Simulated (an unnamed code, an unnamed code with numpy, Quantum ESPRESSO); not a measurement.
# AgBr: band edges in two programs, part 2 of 2

Aim: do two plane-wave programs agree on the gap, masses and deformation potentials of AgBr?

Quantum ESPRESSO 7.5 and the unnamed code; DFT LDA, scalar-relativistic, plane waves, PseudoDojo norm-conserving pseudopotentials.

So far, gap on the ground-state mesh (eV): step 2 (ground state, Quantum ESPRESSO) 0.380; step 10 (effective masses, the unnamed code, LDA PseudoDojo norm-conserving) 0.380.

The database entry behind the starting cell differs from later determinations by our own check (about 0.6 % short of the room-temperature cell), so it need not match the best structure at ambient conditions.

## Step 11: Transport from the interpolated bands, the unnamed code (continued)

Mean of the diagonal. Seebeck coefficient against n-type doping:

| n-type doping (cm^-3) | 300 K (μV/K) | 600 K (μV/K) | 900 K (μV/K) |
| --- | --- | --- | --- |
| 1.0e17 | -460 | -66.7 | -15.4 |
| 1.0e18 | -276 | -141 | -28 |
| 3.0e18 | -188 | -201 | -53.3 |
| 1.0e19 | -105 | -168 | -111 |
| 3.0e19 | -53.5 | -102 | -127 |
| 1.0e20 | -26.9 | -53 | -79.6 |
| 3.0e20 | -18 | -40.1 | -63.2 |
| 1.0e21 | -20 | -39.8 | - |

Mean of the diagonal. Table of Seebeck coefficient by p-type doping:

| p-type doping (cm^-3) | 300 K (μV/K) | 600 K (μV/K) | 900 K (μV/K) |
| --- | --- | --- | --- |
| 1.0e17 | 810 | -45.2 | -12.5 |
| 1.0e18 | 689 | 66.3 | 0.8 |
| 3.0e18 | 595 | 300 | 32.3 |
| 1.0e19 | 492 | 510 | 148 |
| 3.0e19 | 398 | 477 | 350 |
| 1.0e20 | 297 | 382 | 400 |
| 3.0e20 | 210 | 290 | 327 |
| 1.0e21 | 128 | 192 | 228 |

The hot, lightly doped rows show conduction by both carriers. Its onset is set by the gap, which a semilocal level does not get right.

Settings: bands on 20×20×20 points, 1607 star functions (5 a point), sums on 120×120×120; no shift of the gap.

The thermal density-of-states mass of electrons, 0.19 mₑ, agrees with 0.17 mₑ from the curvature and the valley count.

## Step 12: Deformation potentials, the unnamed code

Numbers from this step:

* bulk modulus: 63.5 GPa
* conduction volume potential: -4.397 eV, from the deepest semicore band
* valence volume potential: -4.109 eV, from the deepest semicore band
* C11: 97 GPa
* C12: 46.8 GPa
* volume deformation potential of the gap: -0.288 eV, dE_gap/dlnV
* pressure coefficient of the gap: 4.5 meV/GPa

Central differences at +-0.005; hydro per unit volume strain; trig: xy = yz = xz; mean over a degenerate set; potential at the nuclei: smooth potential under a Gaussian of 0.2 Å, mean over atoms; neither reference gives absolute potentials. Deformation, by row:

| strain | band | point | kx (Å⁻¹) | ky (Å⁻¹) | kz (Å⁻¹) | dE/d(strain), from the electrostatic potential at the nuclei (eV) | the same from the deepest semicore band (eV) | lowest branch less the mean (eV) | highest branch less the mean (eV) |
| --- | --- | --- | --- | --- | --- | --- | --- | --- | --- |
| hydro | conduction | Γ | 0 | 0 | 0 | -4.338 | -4.397 | - | - |
| hydro | valence | L | -0.563 | 0.563 | -0.563 | -4.05 | -4.109 | 0 | 0 |
| zz | conduction | Γ | 0 | 0 | 0 | -4.339 | -4.398 | - | - |
| zz | valence | L | -0.563 | 0.563 | -0.563 | -4.05 | -4.109 | -3.467 | 3.467 |
| trig | conduction | Γ | 0 | 0 | 0 | -0.002 | -0.001 | - | - |
| trig | valence | L | -0.563 | 0.563 | -0.563 | 0.297 | 0.298 | -1.937 | 1.937 |
| trig | valence | L | -0.563 | -0.563 | -0.563 | -0.891 | -0.89 | 0 | 0 |

One per cent more volume, by uniform scaling, moves the gap of 0.38 eV by -3 meV.

## Step 13: Zone-centre phonons and dielectric response, the unnamed code

The force constants come from the linear response of the density to a displacement.

This step: DFT LDA, scalar-relativistic, plane waves, PseudoDojo norm-conserving pseudopotentials (unnamed code).

Contents of input.yaml:

```yaml
crystal:
  lattice:
    - [0.0, 2.7916558, 2.7916558]
    - [2.7916558, 0.0, 2.7916558]
    - [2.7916558, 2.7916558, 0.0]
  atoms:
    - { symbol: Ag, position: [0.0, 0.0, 0.0] }
    - { symbol: Br, position: [0.5, 0.5, 0.5] }
kpoints:
  mp_grid: { grid: [10, 10, 10] }
hamiltonian:
  xc: lda
  pseudopotentials: { kind: nc, accuracy: standard }
scf:
  occupations: { method: fixed }
output:
  eigenvalues: true
basis:
  ecutwfc: 1170.09
phonons:
  method: dfpt
  dielectric: true
  rigid_motions: translations
```

Started as:

```bash
$ dft run input.yaml --threads 4 --pin off --max-ram 9216MiB --backend cpu --events-out ev --progress --plain --runs-dir out
```

The job ended after 57 s (4 threads of Arm Neoverse V1, shared host; peak memory 1.3 GiB).

This step gave:

| Item | Value |
| --- | --- |
| VBM k | 0, 0, -0.5 |
| CBM k | 0, 0, 0 |
| Γ frequencies | 0, 0, 0, 96.88, 96.88, 96.88 cm⁻¹ (negative: imaginary), no LO-TO term |
| point group | m-3m |
| gap on the ground-state mesh | 0.3804 eV |

ε∞:

```
6.92 0.00 0.00
0.00 6.92 0.00
0.00 0.00 6.92
```

ε₀ (ions relaxed, fixed cell):

```
12.89  0.00  0.00
 0.00 12.89  0.00
 0.00  0.00 12.89
```

Born charge (rows field, columns displacement) (e), principal values of the symmetric part by kind of site:

| atom | atoms with these values | low | middle | high | mean |
| --- | --- | --- | --- | --- | --- |
| Ag1 | 1 | 1.51 | 1.51 | 1.51 | 1.51 |
| Br2 | 1 | -1.51 | -1.51 | -1.51 | -1.51 |

In full for Br2:

```
-1.51  0.00  0.00
 0.00 -1.51  0.00
 0.00  0.00 -1.51
```

The ions raise the dielectric constant from 6.92 to 12.9, as means over the axes. At Γ itself the modes leave out the LO-TO term; with it the longitudinal polar modes lie above their transverse partners.

## Step 14: Outcome

```
gap                                     : 0.380 (Quantum ESPRESSO), 0.380 (unnamed code) eV
electron conductivity mass              : 0.174 (Quantum ESPRESSO), 0.174 (unnamed code) mₑ
Seebeck, n-type 1e19 cm⁻³, 300 K        : -105 (Quantum ESPRESSO), -105 (unnamed code) µV/K
Seebeck, p-type 1e19 cm⁻³, 300 K        : 492 (Quantum ESPRESSO), 492 (unnamed code) µV/K
volume deformation potential of the gap : -0.29 (Quantum ESPRESSO), -0.288 (unnamed code) eV
pressure coefficient of the gap         : 4.6 (Quantum ESPRESSO), 4.5 (unnamed code) meV/GPa
bulk modulus                            : 63.7 (Quantum ESPRESSO), 63.5 (unnamed code) GPa
C44                                     : 7.4 (Quantum ESPRESSO), 7.4 (unnamed code) GPa
ε∞                                      : 6.94 (Quantum ESPRESSO), 6.92 (unnamed code)
static dielectric constant              : 12.9 (Quantum ESPRESSO), 12.9 (unnamed code)
```

In words: The gaps differ by 0 meV. Among the quantities of the table that exceed 0.2 in their units, and the masses, the largest relative difference is in the pressure coefficient of the gap (2.2 %), and the median over these 10 is 0.0 %. Both programs use PseudoDojo norm-conserving potentials at the same cutoff, so what differs comes mostly from numerical settings: meshes, grids and thresholds, strain sizes, and the steps for the masses, which are longer in Quantum ESPRESSO away from Γ. Potentials of a single edge depend on each program's reference level, so only differences of edges are ranked here. With so small a gap, the hot and lightly doped rows show conduction by both carriers that a wider gap would put off. The runs shown took (CPU time) 4.6 min in the unnamed code, on shared hosts. The structure was relaxed in Quantum ESPRESSO beforehand. The strained runs behind the potentials are not shown. Semilocal functionals usually give gaps that are too small, and light masses that are too light along with them. Spin–orbit coupling is left out, which can shift and split bands of the heavier elements.

[Launcher and loader lines and one remark on files are left out of these logs.]

[Logs are printed without paths, hosts, clocks, repeated set-up lines and the standing remarks that a program may print on its own settings, such as how far it seeks lower states.]

[Hosts, paths, dates, database ids (printed as entryN), source tags and the programs' standing remarks are cut or masked in the printed files.]
